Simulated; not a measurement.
# Collinear magnetic orders of Te2Mo

Wanted: the moments of Te2Mo and the energy of each order that was tried.

Calculated with an electronic-structure code; PBE with U = 2 eV on Mo d; plane-wave spin-polarised DFT, collinear, PAW, self-consistent single point; PAW set soft_1.

## (1) The starting structure

It takes space group P6_3/mmc (No. 194, hexagonal). The conventional cell has a = 3.518 Å, b = 3.518 Å, c = 13.974 Å, α = 90.00°, β = 90.00°, γ = 120.00°. Te has 3 Mo at 2.72 Å nearest. Nearest to Mo lie 6 Te at 2.72 Å. Farther neighbours and most contacts between anions are not listed.

## (2) Start 1: ferro ++

The first start has every moment pointing the same way.

Input file input.yaml:

```yaml
crystal:
  lattice:
    - [3.5182, 0.0, 0.0]
    - [-1.7591, 3.0468505756, 0.0]
    - [0.0, 0.0, 13.9736]
  atoms:
    - { symbol: Te, position: [0.3333333333, 0.6666666667, 0.621] }
    - { symbol: Te, position: [0.6666666667, 0.3333333333, 0.121] }
    - { symbol: Te, position: [0.3333333333, 0.6666666667, 0.879] }
    - { symbol: Te, position: [0.6666666667, 0.3333333333, 0.379] }
    - { symbol: Mo, position: [0.3333333333, 0.6666666667, 0.25], spin: 2.0 }
    - { symbol: Mo, position: [0.6666666667, 0.3333333333, 0.75], spin: 2.0 }
magnetization:
  spin_polarized: true
kpoints:
  mp_grid: { grid: [8, 8, 2] }
hamiltonian:
  xc: pbe
  hubbard:
    sites: [{ species: Mo, l: d, u_eff: 2.0 }]
    projectors: ortho-atomic
  pseudopotentials: { kind: paw, paw: { folder: soft_1 } }
scf:
  occupations: { method: fermi_dirac, width: 0.05 }
checkpoint:
  write: ground.run
  compress: false
  write_wavefunctions: false
  write_every: 100000
```

Launch:

```sh
$ dft run input.yaml --threads 8 --pin off --max-ram 15360MiB --backend cpu --events-out ev --progress --plain --runs-dir out
```

Numbers of over 12 decimals in the logs are rounded to 6 here.

The log of the run:

```text
Engine: dft, aarch64-unknown-linux-gnu
Pseudopotentials: kind: paw
Pseudopotential: Te, paw, valence charge 16, recommended cutoff 420 eV (normal), soft_1/Te.paw
Pseudopotential: Mo, paw, valence charge 14, recommended cutoff 420 eV (normal), soft_1/Mo.paw
Functional definition: PBE
  parameter kappa = 0.804
  parameter beta = 0.066725
  exchange = pbe_x(kappa = kappa, mu = beta*pi^2/3)
  correlation = pbe_c(beta = beta)
Crystal: 6 atoms, lattice volume = 149.789 Å³
Basis set: ecut = 420 eV, 2909 PW (Γ)
Bands: 58, of which v1, the nominal top of the filled ones, is band 46 counted from 1 (45 counted from 0)
Symmetry: 24 space group operations
Space group: P63/mmc (ITA 194), of the structure as read, at distance tolerance 5.3e-5 Å
Magnetic group: BNS 194.263 (UNI 1493), of the structure as read, at distance tolerance 5.3e-5 Å
k-points: 20 of 128
Non-local potential: Te, projectors of the file, l = 0: 2, l = 1: 2, l = 2: 2, l = 3: 1
Non-local potential: Mo, projectors of the file, l = 0: 3, l = 1: 2, l = 2: 2, l = 3: 1
PAW form: soft (Blöchl's): semilocal exchange-correlation on the pseudo side does not see the compensation charge
PAW one-centre angular grid: Te, 590 points (default); XC on 64 Gauss nodes
PAW one-centre angular grid: Mo, 590 points (default); XC on 64 Gauss nodes
Initial density: superposition of atomic densities (chi_scale 0.1, normalization cell)
Starting moments: Σ|m| = 4 μB on 2 of 6 sites
Initial wavefunctions: pseudopotential atomic-orbital guess
Functional: x = pbe(κ = 0.804, μ = 0.219515), c = pbe(β = 0.066725)
SCF iter   1: F=—  HF=-37828.633789 eV  |F-HF|=—  |Δ(HF+E_count)|=         —  Δρ=5.65e-2 (↑5.65e-2 ↓2.82e-2)  dr2=4.43e0  dr2_m=1.98e0  M=0.410 μB ∫|m|=2.311 μB  β_m=0.30  ethr=3.10e-3  ⟨swp⟩=8.0  Hψ=9529  notcnv=0  defer=5
preconditioner: auto → Kerker (q_TF=auto, 2.515 Å⁻¹)  [metal: Δε(μ)=0.019 eV  Ē_g=8.427 eV  σ=0.050 eV  W_gap=0.09  n_scr=52 (ndim 8)  ℏωp=18.2 eV  f_vac=0.007  D(μ)=2.68/eV (n_scr^D=6)]
spin=Collinear: Kerker preconditioning applied to the charge; magnetization (m = ρ↑ − ρ↓) channel mixes plain (no charge-response kernel on spin).
SCF iter   2: F=—  HF=-37828.510726 eV  |F-HF|=—  |Δ(HF+E_count)|=   1.23e-1  Δρ=3.78e-2 (↑3.78e-2 ↓2.51e-2)  dr2=1.86e0  dr2_m=1.13e0  M=0.184 μB ∫|m|=2.053 μB  β_m=0.30  ethr=3.10e-3  ⟨swp⟩=2.0  Hψ=3030  notcnv=0  defer=123
SCF iter   3: F=—  HF=-37828.564063 eV  |F-HF|=—  |Δ(HF+E_count)|=   5.33e-2  Δρ=2.39e-2 (↑2.22e-2 ↓2.39e-2)  dr2=1.29e0  dr2_m=6.54e-1  M=0.061 μB ∫|m|=1.813 μB  β_m=0.30  ethr=2.02e-3  ⟨swp⟩=2.0  Hψ=2796  notcnv=0  defer=142
SCF iter   4: F=—  HF=-37828.588478 eV  |F-HF|=—  |Δ(HF+E_count)|=   2.44e-2  Δρ=2.08e-2 (↑2.08e-2 ↓1.41e-2)  dr2=2.05e-1  dr2_m=4.05e-1  M=0.015 μB ∫|m|=1.505 μB  β_m=0.30  ethr=1.40e-3  ⟨swp⟩=2.9  Hψ=3235  notcnv=0  defer=140
SCF iter   5: F=—  HF=-37828.682435 eV  |F-HF|=—  |Δ(HF+E_count)|=   9.40e-2  Δρ=1.34e-2 (↑1.33e-2 ↓1.34e-2)  dr2=4.70e-2  dr2_m=2.37e-1  M=0.004 μB ∫|m|=1.312 μB  β_m=0.30  ethr=2.22e-4  ⟨swp⟩=2.1  Hψ=3267  notcnv=0  defer=151
SCF iter   6: F=—  HF=-37828.760728 eV  |F-HF|=—  |Δ(HF+E_count)|=   7.83e-2  Δρ=1.09e-2 (↑1.09e-2 ↓9.83e-3)  dr2=7.66e-3  dr2_m=1.46e-1  M=0.001 μB ∫|m|=1.116 μB  β_m=0.30  ethr=5.11e-5  ⟨swp⟩=2.0  Hψ=4339  notcnv=0  defer=151
SCF iter   7: F=—  HF=-37828.808237 eV  |F-HF|=—  |Δ(HF+E_count)|=   4.75e-2  Δρ=8.20e-3 (↑8.06e-3 ↓8.20e-3)  dr2=1.56e-3  dr2_m=9.04e-2  M=0.001 μB ∫|m|=0.960 μB  β_m=0.30  ethr=8.33e-6  ⟨swp⟩=3.0  Hψ=4274  notcnv=0  defer=151
SCF iter   8: F=—  HF=-37828.841803 eV  |F-HF|=—  |Δ(HF+E_count)|=   3.36e-2  Δρ=6.60e-3 (↑6.60e-3 ↓6.40e-3)  dr2=4.66e-4  dr2_m=5.78e-2  M=0.000 μB ∫|m|=0.822 μB  β_m=0.30  ethr=1.70e-6  ⟨swp⟩=2.1  Hψ=4096  notcnv=0  defer=151
SCF iter   9: F=—  HF=-37828.863888 eV  |F-HF|=—  |Δ(HF+E_count)|=   2.21e-2  Δρ=5.39e-3 (↑5.06e-3 ↓5.39e-3)  dr2=5.38e-4  dr2_m=3.75e-2  M=0.000 μB ∫|m|=0.706 μB  β_m=0.30  ethr=5.07e-7  ⟨swp⟩=2.5  Hψ=3847  notcnv=0  defer=151
Mixer restart at iter 9: flushing history
spin-set hold released at iteration 9 (site moments contracting): the magnetisation degrees of freedom join the quasi-Newton model from the next iteration; the mixer history was flushed
[...]
SCF iter  12: F=—  HF=-37828.916281 eV  |F-HF|=—  |Δ(HF+E_count)|=   4.96e-3  Δρ=2.41e-4 (↑2.41e-4 ↓1.49e-4)  dr2=7.38e-5  dr2_m=4.77e-5  M=0.000 μB ∫|m|=0.041 μB  β_m=0.91  ethr=3.76e-8  ⟨swp⟩=3.4  Hψ=5051  notcnv=0  defer=137
SCF iter  13: F=—  HF=-37828.916457 eV  |F-HF|=—  |Δ(HF+E_count)|=   1.76e-4  Δρ=9.72e-5 (↑6.94e-5 ↓9.72e-5)  dr2=6.54e-5  dr2_m=3.52e-6  M=-0.000 μB ∫|m|=0.010 μB  β_m=0.81  ethr=3.76e-8  ⟨swp⟩=2.5  Hψ=4273  notcnv=0  defer=137
SCF iter  14: F=—  HF=-37828.916460 eV  |F-HF|=—  |Δ(HF+E_count)|=   3.27e-6  Δρ=3.59e-5 (↑3.38e-5 ↓3.59e-5)  dr2=1.59e-7  dr2_m=1.66e-6  M=-0.000 μB ∫|m|=0.004 μB  β_m=0.91  ethr=3.76e-8  ⟨swp⟩=2.0  Hψ=3108  notcnv=0  defer=137
iter 15 did not close the SCF: its close was put off for a magnetic moment that had not settled (scf_convergence_deferred on its scf_iter line)
SCF iter  15: F=-37828.916468 eV  HF=-37828.916468 eV  |F-HF|=1.12e-7  |Δ(HF+E_count)|=   7.86e-6  Δρ=7.09e-6 (↑7.09e-6 ↓6.05e-6)  dr2=2.80e-8  dr2_m=5.69e-8  M=-0.000 μB ∫|m|=0.001 μB  β_m=0.95  ethr=1.09e-10  ⟨swp⟩=4.0  Hψ=6763  notcnv=0
iter 16 did not close the SCF: its close was put off for a magnetic moment that had not settled (scf_convergence_deferred on its scf_iter line)
SCF iter  16: F=-37828.916469 eV  HF=-37828.916469 eV  |F-HF|=1.60e-9  |Δ(HF+E_count)|=   2.52e-7  Δρ=1.35e-6 (↑1.32e-6 ↓1.35e-6)  dr2=5.62e-9  dr2_m=1.58e-9  M=0.000 μB ∫|m|=0.000 μB  β_m=0.96  ethr=3.05e-11  ⟨swp⟩=1.0  Hψ=6830  notcnv=0
iter 17 did not close the SCF: its close was put off for a magnetic moment that had not settled (scf_convergence_deferred on its scf_iter line)
SCF iter  17: F=-37828.916469 eV  HF=-37828.916469 eV  |F-HF|=1.30e-9  |Δ(HF+E_count)|=   3.86e-9  Δρ=3.90e-7 (↑3.67e-7 ↓3.90e-7)  dr2=2.09e-9  dr2_m=9.28e-11  M=0.000 μB ∫|m|=0.000 μB  β_m=0.98  ethr=6.11e-12  ⟨swp⟩=1.0  Hψ=6423  notcnv=0
SCF iter  18: F=-37828.916469 eV  HF=-37828.916469 eV  |F-HF|=5.75e-10  |Δ(HF+E_count)|=  2.47e-10  Δρ=1.84e-7 (↑1.69e-7 ↓1.84e-7)  dr2=8.21e-10  dr2_m=4.29e-12  M=0.000 μB ∫|m|=0.000 μB  ethr=2.27e-12  ⟨swp⟩=1.0  Hψ=5817  notcnv=0
SCF 1 converged in 18 iterations: F = -37828.916469 eV  dr2 = 8.21e-10
  greatest PAW one-centre occupation: 0.999 electrons in one spin orbital (limit 2), on the Mo atom at site 5 (counted from 0), in its partial waves of l = 0
WARN: the starting moments were not kept: the SCF closed with an absolute magnetisation of 4.5e-6 μB, where they sum to 4 μB in size (2 sites). That is at most 0.1 of that sum. Measured as dr2_m measures the in/out step, that magnetisation stands 2.1e-12 eV from none, at or under the dr2_threshold of 1.0e-7 eV: it is no larger than a step whose dr2_m would equal this threshold. The system may hold no moment; this SCF [...]
SCF converged after 18 iterations
Magnetization: 0.0000 μB (46.0000 up, 46.0000 down)
Absolute magnetization: 0.0000 μB (∫|ρ↑−ρ↓|, with the PAW one-centre terms)
Spin contamination: 0.0000 ħ² per cell (⟨S²⟩ above its minimum at these occupations)
Per-site moments (μB) at R_I (Å): [(-4.087372779112721e-8, 1.120244), (-4.087372783735577e-8, 1.120244), (-4.087372781161628e-8, 1.120244), (-4.0873727828830846e-8, 1.120244), (5.455657833817955e-7, 1.120244), (5.455657833642961e-7, 1.120244)]
Free energy (F): -37828.916469 eV
Harris-Foulkes:  -37828.916469 eV  (|F-HF|=5.75e-10)
Internal energy: -37828.916439 eV  (E = F + TS)
E sigma→0 (E₀):  -37828.916454 eV
Entropy (-TS):   -0.000029 eV (-0.005 meV/atom)
Fermi energy:    12.777560 eV
--- Per-component energies (eV) ---
  E_band       = -1145.790774
  E_kinetic    = 1537.120751
  E_local      = -8838.981011  (includes V_loc(G=0)·N_el)
  E_nonlocal   = 565.361298
  E_hartree    = 4174.435490
  E_xc         = -842.774180
  E_vxc        = -848.027650  (∫ρ·V_xc dr)
  E_hubbard    = 4.927256  (on-site DFT+U / exact-exchange correction)
  E_vhub       = -1.317995  (the Hubbard potential's part of the band-sum identity)
  E_paw        = -25112.384893  (= ΣΔE_a)
  E_vpaw       = -1908.815798  (= ΣTr[D̂ρ^β])
  E_aug_tail   = 0.000465  (compensation charges beyond the density's cutoff)
  E_ewald      = -9316.621616
  E_smearing   = -0.000029  (= −TS)
  E_closure    = -0.000000  (closes the sum)
  Σ components = -37828.916469   (vs F -37828.916469, Δ=0.00e0)
Occupation matrices written to <dir>
```

It took 4.7 s on 8 threads of Arm Neoverse V2, shared host; peak memory 0.82 GiB.

Reading the cycles: dr2 is the Hartree energy of the density residual (eV), the measure of convergence; HF is the Harris–Foulkes estimate of the energy, which meets the free energy F at convergence.

The site moment vanishes on all atoms.

The run ends non-magnetic by the rule used here (no moment over 0.15 μB; the largest is 0.000).

## (3) Order 2, typed as antiferro q=(0,1/2,0) +−+−

Wavevectors q are in fractions of the reciprocal vectors of the first cell as typed.

Opposed moments come next; the k mesh has the same density, so that energies compare.

The cell is doubled to 12 atoms to hold this order.

input.yaml, the sections that differ from step 2:

```yaml
crystal:
  lattice:
    - [3.5182, 0.0, 0.0]
    - [-3.5182, 6.0937011512, 0.0]
    - [0.0, 0.0, 13.9736]
  atoms:
    - { symbol: Te, position: [0.3333333333, 0.3333333334, 0.621] }
    - { symbol: Te, position: [0.3333333333, 0.8333333333, 0.621] }
    - { symbol: Te, position: [0.6666666667, 0.1666666666, 0.121] }
    - { symbol: Te, position: [0.6666666667, 0.6666666666, 0.121] }
    - { symbol: Te, position: [0.3333333333, 0.3333333334, 0.879] }
    - { symbol: Te, position: [0.3333333333, 0.8333333333, 0.879] }
    - { symbol: Te, position: [0.6666666667, 0.1666666666, 0.379] }
    - { symbol: Te, position: [0.6666666667, 0.6666666666, 0.379] }
    - { symbol: Mo, position: [0.3333333333, 0.3333333334, 0.25], spin: 2.0 }
    - { symbol: Mo, position: [0.3333333333, 0.8333333333, 0.25], spin: -2.0 }
    - { symbol: Mo, position: [0.6666666667, 0.1666666666, 0.75], spin: 2.0 }
    - { symbol: Mo, position: [0.6666666667, 0.6666666666, 0.75], spin: -2.0 }
kpoints:
  mp_grid: { grid: [8, 4, 2] }
# magnetization, hamiltonian, scf, checkpoint: as in step 2
```

The log of the run:

```text
[...]
Crystal: 12 atoms, lattice volume = 299.578 Å³
Basis set: ecut = 420 eV, 5829 PW (Γ)
Bands: 116, of which v1, the nominal top of the filled ones, is band 92 counted from 1 (91 counted from 0)
Symmetry: 8 space group operations
[...]
k-points: 26 of 64
[...]
Starting moments: Σ|m| = 8 μB on 4 of 12 sites
Starting magnetic order: antiferromagnet; a translation exchanges its spin sublattices: spin-degenerate at every k-point
[...]
WARN: the translation (0, 0.5, 0) carries every atom to within crystal.symmetry.tolerance of an atom of its element with the starting moment reversed, but both spin channels are solved: site 2 translated lies 7.07e-11 (fractional; 3.05e-10 Å) from site 3 (counted from 0 in this solve's list of atoms, which can differ from the deck's where the deck declares a space group, asks for a supercell or sets defects), and one [...]
SCF iter   1: F=—  HF=-75658.396405 eV  |F-HF|=—  |Δ(HF+E_count)|=         —  Δρ=3.90e-2 (↑3.90e-2 ↓3.90e-2)  dr2=8.71e0  dr2_m=2.69e0  M=-0.000 μB ∫|m|=5.481 μB  β_m=0.30  ethr=3.10e-3  ⟨swp⟩=6.0  Hψ=23071  notcnv=0  defer=109
[...]
spin=Collinear: Resta preconditioning applied to the charge; magnetization (m = ρ↑ − ρ↓) channel mixes plain (no charge-response kernel on spin).
SCF iter   2: F=—  HF=-75657.589583 eV  |F-HF|=—  |Δ(HF+E_count)|=   8.07e-1  Δρ=2.57e-2 (↑2.57e-2 ↓2.57e-2)  dr2=3.06e0  dr2_m=1.36e0  M=0.000 μB ∫|m|=5.359 μB  β_m=0.30  ethr=3.10e-3  ⟨swp⟩=2.0  Hψ=7743  notcnv=0  defer=702
[...]
SCF iter  24: F=-75657.832937 eV  HF=-75657.832937 eV  |F-HF|=7.28e-11  |Δ(HF+E_count)|=   1.69e-8  Δρ=1.49e-7 (↑1.49e-7 ↓1.15e-7)  dr2=1.90e-10  dr2_m=3.40e-11  M=0.000 μB ∫|m|=0.000 μB  ethr=2.06e-12  ⟨swp⟩=1.0  Hψ=18828  notcnv=0
SCF 1 converged in 24 iterations: F = -75657.832937 eV  dr2 = 1.90e-10
[...]
Starting moments: Σ|m| = 20 μB on 4 of 12 sites
iter 1 solved again at ethr=2.69e-3 eV; its pass at ethr=3.10e-3 eV (dr2=4.96e0 eV) is discarded
[...]
SCF iter  25: F=-75657.832937 eV  HF=-75657.832937 eV  |F-HF|=3.83e-9  |Δ(HF+E_count)|=   1.46e-8  Δρ=4.24e-7 (↑4.24e-7 ↓4.23e-7)  dr2=6.09e-9  dr2_m=1.83e-10  M=0.000 μB ∫|m|=0.000 μB  ethr=6.16e-12  ⟨swp⟩=1.0  Hψ=17637  notcnv=0
SCF 2 converged in 25 iterations: F = -75657.832937 eV  dr2 = 6.09e-9
[...]
SCF converged after 24 iterations
Magnetization: 0.0000 μB (92.0000 up, 92.0000 down)
Absolute magnetization: 0.0000 μB (∫|ρ↑−ρ↓|, with the PAW one-centre terms)
[...]
Per-site moments (μB) at R_I (Å): [(4.4432401227548105e-7, 1.120244), (-4.867968581971772e-7, 1.120244), (4.443240120522745e-7, 1.120244), (-4.867968583073498e-7, 1.120244), (4.4432401226970047e-7, 1.120244), (-4.867968581364378e-7, 1.120244), (4.443240119918106e-7, 1.120244), (-4.867968582713202e-7, 1.120244), (-4.961124759155585e-6, 1.120244), (5.026270691229108e-6, 1.120244), (-4.961124759385433e-6, 1.120244), (5.026270691027025e-6, 1.120244)]
Free energy (F): -75657.832937 eV
[...]
Internal energy: -75657.832879 eV  (E = F + TS)
E sigma→0 (E₀):  -75657.832908 eV
Entropy (-TS):   -0.000058 eV (-0.005 meV/atom)
Fermi energy:    12.777566 eV
[...]
--- Band table (eV; the first three rows and the last of 52) ---
  k-point 0 ↑: bands = [... 88 lower, 11.8469, 12.1299, 12.1359, 12.3967, 13.6814, 13.7426, 13.8563, 14.2010, ... 20 higher]
  k-point 1 ↑: bands = [... 88 lower, 11.9902, 11.9902, 12.3279, 12.3279, 13.7067, 13.7067, 14.0465, 14.0465, ... 20 higher]
  k-point 2 ↑: bands = [... 88 lower, 11.6676, 11.8567, 12.1555, 12.3265, 13.6106, 13.8023, 13.9843, 14.1445, ... 20 higher]
  k-point 25 ↓: bands = [... 88 lower, 11.9047, 11.9047, 11.9047, 11.9047, 13.6452, 13.6452, 13.6452, 13.6452, ... 20 higher]
Occupation matrices written to <dir>
```

It took 1.7 min on 8 threads; peak memory 3 GiB; 13 min of CPU time.

The site moment vanishes on all atoms.

The run ends non-magnetic by the rule used here (no moment over 0.15 μB; the largest is 0.000).

## (4) Outcome

```
lowest state found        : non-magnetic
starts that kept a moment : 0 of 2
```

None of the 2 starts keeps a moment, so these runs find no magnetism at this level; orders in larger cells may still exist. The runs' energies spread over under 0.001 meV an atom.

To bear in mind: Only 1 distinct collinear end states were compared; further patterns, canted and longer-period orders are not in the ranking. The cell is a database entry; whether it is the phase that this substance takes at low temperature was not checked, so the results belong to this structure alone.

[Logs and program files are shortened in this print: banners, set-up blocks, solver, clock and traceback lines can be left out without a mark of their own.]

[Logs are printed without paths, hosts, clocks, repeated set-up lines and the standing remarks that a program may print on its own settings, such as how far it seeks lower states.]

[Hosts, paths, dates, database ids (printed as entryN), source tags and the programs' standing remarks are cut or masked in the printed files.]

[Where a cell is said to come from a database of computed structures, the database is the Materials Project.]
